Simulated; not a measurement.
**SnSe2: convergence and level of theory in optics**

Settings are changed, step by step, from a base run on SnSe2.

Program: an electronic-structure code. Level of theory: DFT, PBE, plane-wave PAW, default files, scalar-relativistic, independent-particle optical response without local fields. Results are calculated unless marked as measured.

In doubt: masses and optical values from hybrid runs of this build are listed as unsure, which bears on optical spectra.

## (1) The structure

It takes space group P-3m1 (No. 164, trigonal). Conventional cell: a = 3.811 Å, b = 3.811 Å, c = 6.136 Å, α = 90.00°, β = 90.00°, γ = 120.00°. Nearest to Sn lie 6 Se at 2.68 Å. Se has 3 Sn at 2.68 Å nearest. Farther neighbours and most contacts between anions are not listed.

Coordinates:

```cif
data_structure
_symmetry_space_group_name_H-M 'P-3m1'
_symmetry_Int_Tables_number 164
_cell_length_a 3.8110
_cell_length_b 3.8110
_cell_length_c 6.1360
_cell_angle_alpha 90.000
_cell_angle_beta 90.000
_cell_angle_gamma 120.000
_cell_volume 77.18
loop_
_atom_site_label
_atom_site_type_symbol
_atom_site_symmetry_multiplicity
_atom_site_Wyckoff_symbol
_atom_site_fract_x
_atom_site_fract_y
_atom_site_fract_z
_atom_site_occupancy
Sn1 Sn 1 a 0.00000 0.00000 0.00000 1
Se1 Se 2 d 0.66667 0.33333 0.75100 1
```

## (2) Spectrum

The spectrum is a sum over vertical transitions between filled and empty bands at the fixed density, so many empty bands are needed.

input.yaml

```yaml
crystal:
  lattice:
    - [3.811, 0.0, 0.0]
    - [-1.9055, 3.3004228138, 0.0]
    - [0.0, 0.0, 6.136]
  atoms:
    - { symbol: Sn, position: [0.0, 0.0, 0.0] }
    - { symbol: Se, position: [0.6666666667, 0.3333333333, 0.751] }
    - { symbol: Se, position: [0.3333333333, 0.6666666667, 0.249] }
kpoints:
  mp_grid: { grid: [7, 7, 4] }
scf:
  occupations: { method: fixed }
hamiltonian:
  xc: pbe
  pseudopotentials: { kind: paw }
output:
  optics:
    e_range: [0, 20]
    de: 0.05
    sigma: 0.1
    nscf_kmesh: { grid: [9, 9, 4] }
    bands: { spectra_wanted_up_to: 20 }
```

Started as:

```
dft run input.yaml --threads 4 --pin off --max-ram 8192MiB --backend cpu --events-out ev --progress --plain --runs-dir out
```

Numbers of over 12 decimals in the logs are rounded to 6 here.

What it wrote:

```text
[...]
Crystal: 3 atoms, lattice volume = 77.178 Å³
Basis set: ecut = 420 eV, 1485 PW (Γ)
Bands: 28, of which v1, the nominal top of the filled ones, is band 23 counted from 1 (22 counted from 0)
[...]
Space group: P-3m1 (ITA 164), of the structure as read, at distance tolerance 4.3e-5 Å
k-points: 28 of 196
[...]
preconditioner: auto → Resta (q_TF=auto, 2.503 Å⁻¹)  ε∞=2.8  [insulator: Δε(μ)=0.833 eV  Ē_g=16.243 eV  n_scr=22 (ndim 8)  ℏωp=21.6 eV  f_vac=0.080  ε∞_Penn≈2.8]
[...]
SCF 1 converged in 9 iterations: F = -16963.270390 eV  dr2 = 1.03e-12
[...]
SCF converged after 9 iterations
Free energy (F): -16963.270390 eV
[...]
Fermi energy:    8.106149 eV
[...]
(head of the table of spectra)
# eps_inf(xx yy zz) = 11.698296 11.698296 11.125029
# eps_inf_bands = all
# eps_inf_summed_bands(xx yy zz) = 11.644662 11.644662 11.071133
# eps_inf_completed(xx yy zz) = 11.698296 11.698296 11.125029
# k_sum = mesh_cells
# eps2_relative_error = 0.0008
# eps_inf_relative_error = 0.0037
# f_sum_n_eff(xx yy zz) = 22.384622 22.384622 22.366154 of n_electrons = 46.000000
# f_sum_n_eff_momentum_only(xx yy zz) = 17.388742 17.388742 17.265229
# n_bands = 61
# n_bands_set_by = photon_energy
# valid_up_to_ev = 29.346593
# evaluated_top_ev = 80.500000
# all_electron_strengths = true
# band_completion = completed
# lanczos_steps = 7
# wanted_up_to_ev = 20.000000
# change_inside_cells = 0.0008 (estimated)
```

Wall time 27 s (4 threads of AMD EPYC 9R45, shared host); peak memory 1.1 GiB.

Read-outs, printed or worked out from the files:

```
electronic dielectric constant ε∞, mean over x, y and z (by symmetry where fewer were run)                                                          : 11.51
absorption onset, first axis (α over 10⁴ cm⁻¹, or the direct gap if that lies higher)                                                               : 1.275 eV
main peak of Im epsilon, first axis                                                                                                                 : 3.867 eV
centre of weight of the strongest loss peak in the window                                                                                           : 17.44 eV
photocurrent from vertical transitions in a film 500 nm thick on a perfect mirror (two passes), AM1.5G, no front reflection, all carriers collected : 37.62 mA/cm²
least direct gap on the mesh                                                                                                                        : 1.104 eV
bands summed                                                                                                                                        : 61
spectra valid up to                                                                                                                                 : 29.35 eV
program's estimate of the k-sum error in Im epsilon                                                                                                 : 0.08 %
electrons in the f-sum                                                                                                                              : 22.38
```

The Im ε has structure finer than the step of the table below, so its rows give means over 0.5 eV, whole bins alone (the curve runs from 0 to 20 eV). Peaks (eV: height): E ∥ x or y 3.85: 19.1, 5.00: 17.4, 8.45: 5.70; E ∥ z 1.80: 10.2, 5.15: 17.9, 5.75: 18.1, 8.45: 6.05.

Table of Im ε by photon energy; means over each step:

```csv
photon energy (eV),E ∥ x or y,E ∥ z
0.5,0,0
1.0,0.0342,0.211
1.5,2.27,5.93
2.0,5.24,9.75
2.5,6.88,6.63
3.0,7.09,3.95
3.5,16.4,3.41
4.0,17.6,5.15
4.5,15.5,9.27
5.0,16.1,16.3
5.5,11.0,15.7
6.0,8.60,13.7
6.5,5.58,8.36
7.0,4.14,4.80
7.5,2.69,3.32
8.0,3.46,4.04
8.5,5.04,5.60
9.0,3.48,4.61
9.5,2.73,3.58
10.0,2.10,2.75
10.5,1.75,1.76
11.0,1.55,1.46
11.5,1.28,1.36
12.0,1.04,1.24
12.5,0.973,0.970
13.0,0.932,0.767
13.5,0.906,0.713
14.0,0.813,0.611
14.5,0.612,0.508
15.0,0.471,0.413
15.5,0.414,0.372
16.0,0.382,0.395
16.5,0.309,0.346
17.0,0.296,0.320
17.5,0.294,0.309
18.0,0.265,0.281
18.5,0.246,0.242
19.0,0.209,0.214
19.5,0.183,0.189
```

## (3) Base functional on a coarse mesh, 7×7×4

A hybrid is affordable only on a coarse mesh and without interpolation, so the base functional is run as a yardstick in that way too.

input.yaml, the sections that differ from step 2:

```yaml
kpoints:
  mp_grid: { grid: [5, 5, 3] }
scf:
  occupations: { method: fixed }
  n_extra_bands: 14
output:
  optics:
    e_range: [0, 12]
    de: 0.05
    sigma: 0.2
    nscf_kmesh: { grid: [7, 7, 4] }
    kdotp_interpolation: "off"
    bands: scf
# crystal, hamiltonian: as in step 2
```

What it wrote:

```text
[...]
Crystal: 3 atoms, lattice volume = 77.178 Å³
Basis set: ecut = 420 eV, 1485 PW (Γ)
Bands: 37, of which v1, the nominal top of the filled ones, is band 23 counted from 1 (22 counted from 0)
[...]
k-points: 12 of 75
[...]
SCF 1 converged in 9 iterations: F = -16963.238352 eV  dr2 = 9.84e-13
[...]
SCF converged after 9 iterations
Free energy (F): -16963.238352 eV
[...]
Fermi energy:    8.113789 eV
[...]
(head of the table of spectra)
# eps_inf(xx yy zz) = 12.542852 12.542852 11.776030
# eps_inf_bands = summed_by_request
# eps_inf_summed_bands(xx yy zz) = 12.542852 12.542852 11.776030
# k_sum = mesh_points (output.optics.kdotp_interpolation: off)
# eps_inf_relative_error = 0.1102
# f_sum_n_eff(xx yy zz) = 16.840062 16.840062 16.586859 of n_electrons = 46.000000
# f_sum_n_eff_momentum_only(xx yy zz) = 15.506633 15.506633 15.150624
# n_bands = 37
# valid_up_to_ev = 11.870215
# evaluated_top_ev = 64.800000
# all_electron_strengths = true
```

Run time: 0.95 s. Hardware: 4 threads; peak memory 0.41 GiB.

This step gave:

| Quantity | Value |
| --- | --- |
| electronic dielectric constant ε∞, mean over x, y and z (by symmetry where fewer were run) | 12.29 |
| least direct gap on the mesh | 1.102 eV |
| bands summed | 37 |
| spectra valid up to | 11.87 eV |
| electrons in the f-sum | 16.84 |

The sum runs over mesh points 0.27 Å⁻¹ apart with no interpolation, so peaks are partly noise of the mesh and static values carry its error.

The runs together, line E ∥ x or y. Im ε, E ∥ x or y against photon energy; read off at these points:

```csv
photon energy (eV),base run,"base functional on a coarse mesh, 7×7×4"
0.50,0,0
1.00,7.0e-5,0.127
1.50,2.37,4.40
2.00,5.27,6.91
2.50,7.20,5.72
3.00,5.96,4.73
3.40,17.4,23.3
3.50,16.8,22.3
3.85,19.1,19.8
4.00,17.6,17.6
4.50,14.8,9.82
5.00,17.4,16.9
5.50,9.95,10.2
6.00,8.51,8.46
6.50,5.47,6.91
7.00,3.99,4.44
7.50,2.59,1.97
8.00,3.58,3.91
8.50,5.63,5.09
9.00,3.42,3.56
9.50,2.73,2.78
10.00,2.08,2.04
10.50,1.74,1.56
11.00,1.57,1.54
11.50,1.29,1.22
12.00,1.04,-
12.50,0.986,-
13.00,0.923,-
13.50,0.898,-
14.00,0.816,-
14.50,0.608,-
15.00,0.463,-
15.50,0.411,-
16.00,0.394,-
16.50,0.304,-
17.00,0.292,-
17.50,0.294,-
18.00,0.265,-
18.50,0.244,-
19.00,0.210,-
19.50,0.184,-
20.00,0.191,-
```

ε∞ goes from 11.5 to 12.3 and the least direct gap stays at 1.10 eV, in 3.5 % of the base run's time. The lines are 0.2 eV wide here and 0.1 eV there, which moves peaks by itself. This run lacks the estimate for the higher bands; the summed bands alone gave 11.5 in the other.

## (4) Hybrid HSE06

A hybrid functional mixes in exact exchange, which opens the gap towards quasiparticle values at a higher cost.

This step: DFT, HSE06, plane-wave PAW, default files, scalar-relativistic, independent-particle optical response without local fields.

Edit input.yaml of step 3 so:

```diff
@@ -15,3 +15,3 @@
 hamiltonian:
-  xc: pbe
+  xc: hse06
   pseudopotentials: { kind: paw }
@@ -23,3 +23,2 @@
     nscf_kmesh: { grid: [7, 7, 4] }
-    kdotp_interpolation: "off"
     bands: scf
```

What it wrote:

```text
[...]
Crystal: 3 atoms, lattice volume = 77.178 Å³
Basis set: ecut = 420 eV, 1485 PW (Γ)
Bands: 37, of which v1, the nominal top of the filled ones, is band 23 counted from 1 (22 counted from 0)
[...]
k-points: 12 of 75
[...]
SCF 4 converged in 3 iterations: F = -16970.440504 eV  dr2 = 6.14e-12
[...]
Free energy (F): -16970.440504 eV
[...]
Fermi energy:    7.549531 eV
[...]
(head of the table of spectra)
# eps_inf(xx yy zz) = 8.929006 8.929006 7.977335
# eps_inf_bands = summed_by_request
# eps_inf_summed_bands(xx yy zz) = 8.929006 8.929006 7.977335
# k_sum = mesh_points (a hybrid's exchange is known at the k-points alone)
# f_sum_n_eff(xx yy zz) = 18.678429 18.678429 18.410771 of n_electrons = 46.000000
# f_sum_n_eff_momentum_only(xx yy zz) = 13.675890 13.675890 13.421355
# n_bands = 37
# valid_up_to_ev = 9.803754
# evaluated_top_ev = 69.950000
# all_electron_strengths = true
```

Elapsed: 5.7 min, on 4 threads; peak memory 1.6 GiB.

Read-outs, printed or worked out from the files:

| Property | Result |
| --- | --- |
| electronic dielectric constant ε∞, mean over x, y and z (by symmetry where fewer were run) | 8.612 |
| least direct gap on the mesh | 1.926 eV |
| spectra valid up to | 9.804 eV |
| electrons in the f-sum | 18.68 |

The sum runs over mesh points 0.27 Å⁻¹ apart with no interpolation, so peaks are partly noise of the mesh and static values carry its error.

The runs together, line E ∥ x or y. The Im ε, E ∥ x or y by photon energy; read off at these points:

```csv
photon energy (eV),yardstick,hybrid HSE06
0.750,6.1e-4,0
1.000,0.127,0
1.250,1.91,0
1.500,4.40,0.00105
1.750,5.72,0.118
2.000,6.91,1.18
2.150,7.46,2.02
2.250,6.90,1.96
2.500,5.72,2.36
2.650,7.75,4.41
2.750,7.02,5.06
3.000,4.73,4.66
3.250,17.6,3.08
3.400,23.3,4.84
3.500,22.3,5.84
3.750,20.2,3.20
4.000,17.6,7.67
4.250,17.1,17.3
4.400,11.6,18.4
4.500,9.82,18.4
4.750,12.7,16.1
4.950,17.0,16.5
5.000,16.9,17.2
5.250,11.5,11.7
5.500,10.2,7.73
5.750,11.2,12.0
5.950,9.23,14.4
6.000,8.46,14.2
6.250,7.46,11.1
6.500,6.91,9.80
6.750,5.65,10.5
7.000,4.44,8.44
7.250,3.23,6.94
7.500,1.97,7.09
7.750,1.72,6.34
8.000,3.91,4.57
8.250,5.01,3.33
8.500,5.09,2.62
8.750,4.10,1.46
9.000,3.56,3.09
9.250,3.08,4.89
9.500,2.78,4.53
9.750,2.54,4.38
10.000,2.04,-
10.250,1.66,-
10.500,1.56,-
10.750,1.74,-
11.000,1.54,-
11.250,1.27,-
11.500,1.22,-
11.750,1.37,-
```

Against “base functional on a coarse mesh, 7×7×4”: ε∞ goes from 12.3 to 8.61 and the least direct gap goes from 1.10 to 1.93 eV, at 360 times that run's time.

## (5) Functional LDA

Another local or semilocal functional on the same cell shows how much of the result is the choice of functional.

This step: DFT, LDA, plane-wave PAW, default files, scalar-relativistic, independent-particle optical response without local fields.

input.yaml

```yaml
crystal:
  lattice:
    - [3.811, 0.0, 0.0]
    - [-1.9055, 3.3004228138, 0.0]
    - [0.0, 0.0, 6.136]
  atoms:
    - { symbol: Sn, position: [0.0, 0.0, 0.0] }
    - { symbol: Se, position: [0.6666666667, 0.3333333333, 0.751] }
    - { symbol: Se, position: [0.3333333333, 0.6666666667, 0.249] }
kpoints:
  mp_grid: { grid: [7, 7, 4] }
scf:
  occupations: { method: fixed }
hamiltonian:
  xc: lda
  pseudopotentials: { kind: paw }
output:
  optics:
    e_range: [0, 20]
    de: 0.05
    sigma: 0.1
    nscf_kmesh: { grid: [9, 9, 4] }
    bands: { spectra_wanted_up_to: 20 }
```

What it wrote:

```text
[...]
Crystal: 3 atoms, lattice volume = 77.178 Å³
Basis set: ecut = 420 eV, 1485 PW (Γ)
Bands: 28, of which v1, the nominal top of the filled ones, is band 23 counted from 1 (22 counted from 0)
[...]
k-points: 28 of 196
[...]
SCF 1 converged in 10 iterations: F = -16646.989254 eV  dr2 = 1.42e-12
[...]
SCF converged after 10 iterations
Free energy (F): -16646.989254 eV
[...]
Fermi energy:    7.812481 eV
[...]
(head of the table of spectra)
# eps_inf(xx yy zz) = 12.767366 12.767366 12.424762
# eps_inf_bands = all
# eps_inf_summed_bands(xx yy zz) = 12.713575 12.713575 12.370695
# eps_inf_completed(xx yy zz) = 12.767366 12.767366 12.424762
# k_sum = mesh_cells
# eps2_relative_error = 0.0008
# eps_inf_relative_error = 0.0037
# f_sum_n_eff(xx yy zz) = 22.433472 22.433472 22.413705 of n_electrons = 46.000000
# f_sum_n_eff_momentum_only(xx yy zz) = 17.411006 17.411006 17.288670
# n_bands = 61
# n_bands_set_by = photon_energy
# valid_up_to_ev = 29.190667
# evaluated_top_ev = 80.550000
# all_electron_strengths = true
# band_completion = completed
# lanczos_steps = 7
# wanted_up_to_ev = 20.000000
# change_inside_cells = 0.0009 (estimated)
```

Run time: 27 s. Hardware: 4 threads; peak memory 1.2 GiB.

Read-outs, printed or worked out from the files:

| Property | Result |
| --- | --- |
| electronic dielectric constant ε∞, mean over x, y and z (by symmetry where fewer were run) | 12.65 |
| absorption onset, first axis (α over 10⁴ cm⁻¹, or the direct gap if that lies higher) | 1.130 eV |
| main peak of Im epsilon, first axis | 3.779 eV |
| centre of weight of the strongest loss peak in the window | 17.36 eV |
| photocurrent from vertical transitions in a film 500 nm thick on a perfect mirror (two passes), AM1.5G, no front reflection, all carriers collected | 43.65 mA/cm² |
| least direct gap on the mesh | 0.8788 eV |
| bands summed | 61 |
| spectra valid up to | 29.19 eV |
| electrons in the f-sum | 22.43 |

The Im ε, E ∥ x or y has structure finer than the step of the table below, so its rows give means over 0.5 eV, whole bins alone (the curve runs from 0 to 20 eV). Peaks (eV: height): base run 3.85: 19.1, 5.00: 17.4, 8.45: 5.70; functional LDA 2.30: 8.19, 3.80: 19.6, 4.85: 17.6, 8.40: 5.54.

The runs together, line E ∥ x or y. The Im ε, E ∥ x or y by photon energy; means over each step:

```csv
photon energy (eV),base run,functional LDA
0.5,0,0
1.0,0.0342,0.410
1.5,2.27,3.91
2.0,5.24,6.70
2.5,6.88,7.33
3.0,7.09,10.2
3.5,16.4,17.8
4.0,17.6,18.3
4.5,15.5,15.7
5.0,16.1,15.0
5.5,11.0,10.6
6.0,8.60,7.32
6.5,5.58,5.36
7.0,4.14,3.60
7.5,2.69,2.58
8.0,3.46,3.66
8.5,5.04,4.87
9.0,3.48,3.25
9.5,2.73,2.69
10.0,2.10,2.11
10.5,1.75,1.72
11.0,1.55,1.53
11.5,1.28,1.23
12.0,1.04,1.02
12.5,0.973,0.955
13.0,0.932,0.926
13.5,0.906,0.885
14.0,0.813,0.797
14.5,0.612,0.586
15.0,0.471,0.464
15.5,0.414,0.405
16.0,0.382,0.374
16.5,0.309,0.300
17.0,0.296,0.296
17.5,0.294,0.291
18.0,0.265,0.261
18.5,0.246,0.243
19.0,0.209,0.202
19.5,0.183,0.180
```

ε∞ goes from 11.5 to 12.7, the least direct gap goes from 1.10 to 0.879 eV, the onset goes from 1.27 to 1.13 eV and the main peak goes from 3.87 to 3.78 eV, at about the same cost.

## (6) Functional r2SCAN

r2SCAN is a meta-GGA; through the kinetic-energy density it tends to open gaps somewhat over a GGA.

This step: DFT, r2SCAN, plane-wave PAW, default files, scalar-relativistic, independent-particle optical response without local fields.

Edit input.yaml of step 5 so:

```diff
@@ -14,3 +14,3 @@
 hamiltonian:
-  xc: lda
+  xc: r2scan
   pseudopotentials: { kind: paw }
```

What it wrote:

```text
[...]
Crystal: 3 atoms, lattice volume = 77.178 Å³
Basis set: ecut = 500 eV, 1949 PW (Γ), exchange–correlation on 120×120×180 points (64 copies of the dense FFT grid, shifted against one another)
Bands: 28, of which v1, the nominal top of the filled ones, is band 23 counted from 1 (22 counted from 0)
[...]
k-points: 28 of 196
[...]
SCF 1 converged in 10 iterations: F = -16996.118582 eV  dr2 = 3.93e-13
[...]
SCF converged after 10 iterations
Free energy (F): -16996.118582 eV
[...]
Fermi energy:    7.822224 eV
[...]
(head of the table of spectra)
# eps_inf(xx yy zz) = 9.841854 9.841854 9.214707
# eps_inf_bands = all
# eps_inf_summed_bands(xx yy zz) = 9.790730 9.790730 9.163313
# eps_inf_completed(xx yy zz) = 9.841854 9.841854 9.214707
# k_sum = mesh_cells
# eps2_relative_error = 0.0007
# eps_inf_relative_error = 0.0037
# f_sum_n_eff(xx yy zz) = 23.517424 23.517424 23.496190 of n_electrons = 46.000000
# f_sum_n_eff_momentum_only(xx yy zz) = 16.538383 16.538383 16.417456
# n_bands = 61
# n_bands_set_by = photon_energy
# valid_up_to_ev = 30.836624
# evaluated_top_ev = 82.850000
# all_electron_strengths = true
# band_completion = completed
# lanczos_steps = 7
# wanted_up_to_ev = 20.000000
# change_inside_cells = 0.0008 (estimated)
```

Elapsed: 32 s, on 4 threads; peak memory 1.4 GiB; 2.1 min of CPU time.

Numbers from this step:

* electronic dielectric constant ε∞, mean over x, y and z (by symmetry where fewer were run): 9.633
* absorption onset, first axis (α over 10⁴ cm⁻¹, or the direct gap if that lies higher): 1.587 eV
* main peak of Im epsilon, first axis: 4.247 eV
* photocurrent from vertical transitions in a film 500 nm thick on a perfect mirror (two passes), AM1.5G, no front reflection, all carriers collected: 26.06 mA/cm²
* least direct gap on the mesh: 1.537 eV
* spectra valid up to: 30.84 eV
* program's estimate of the k-sum error in Im epsilon: 0.07 %
* electrons in the f-sum: 23.52

[end of part 1 of 2]

[Logs are printed without paths, hosts, clocks, repeated set-up lines and the standing remarks that a program may print on its own settings, such as how far it seeks lower states.]

[Hosts, paths, dates, database ids (printed as entryN), source tags and the programs' standing remarks are cut or masked in the printed files.]
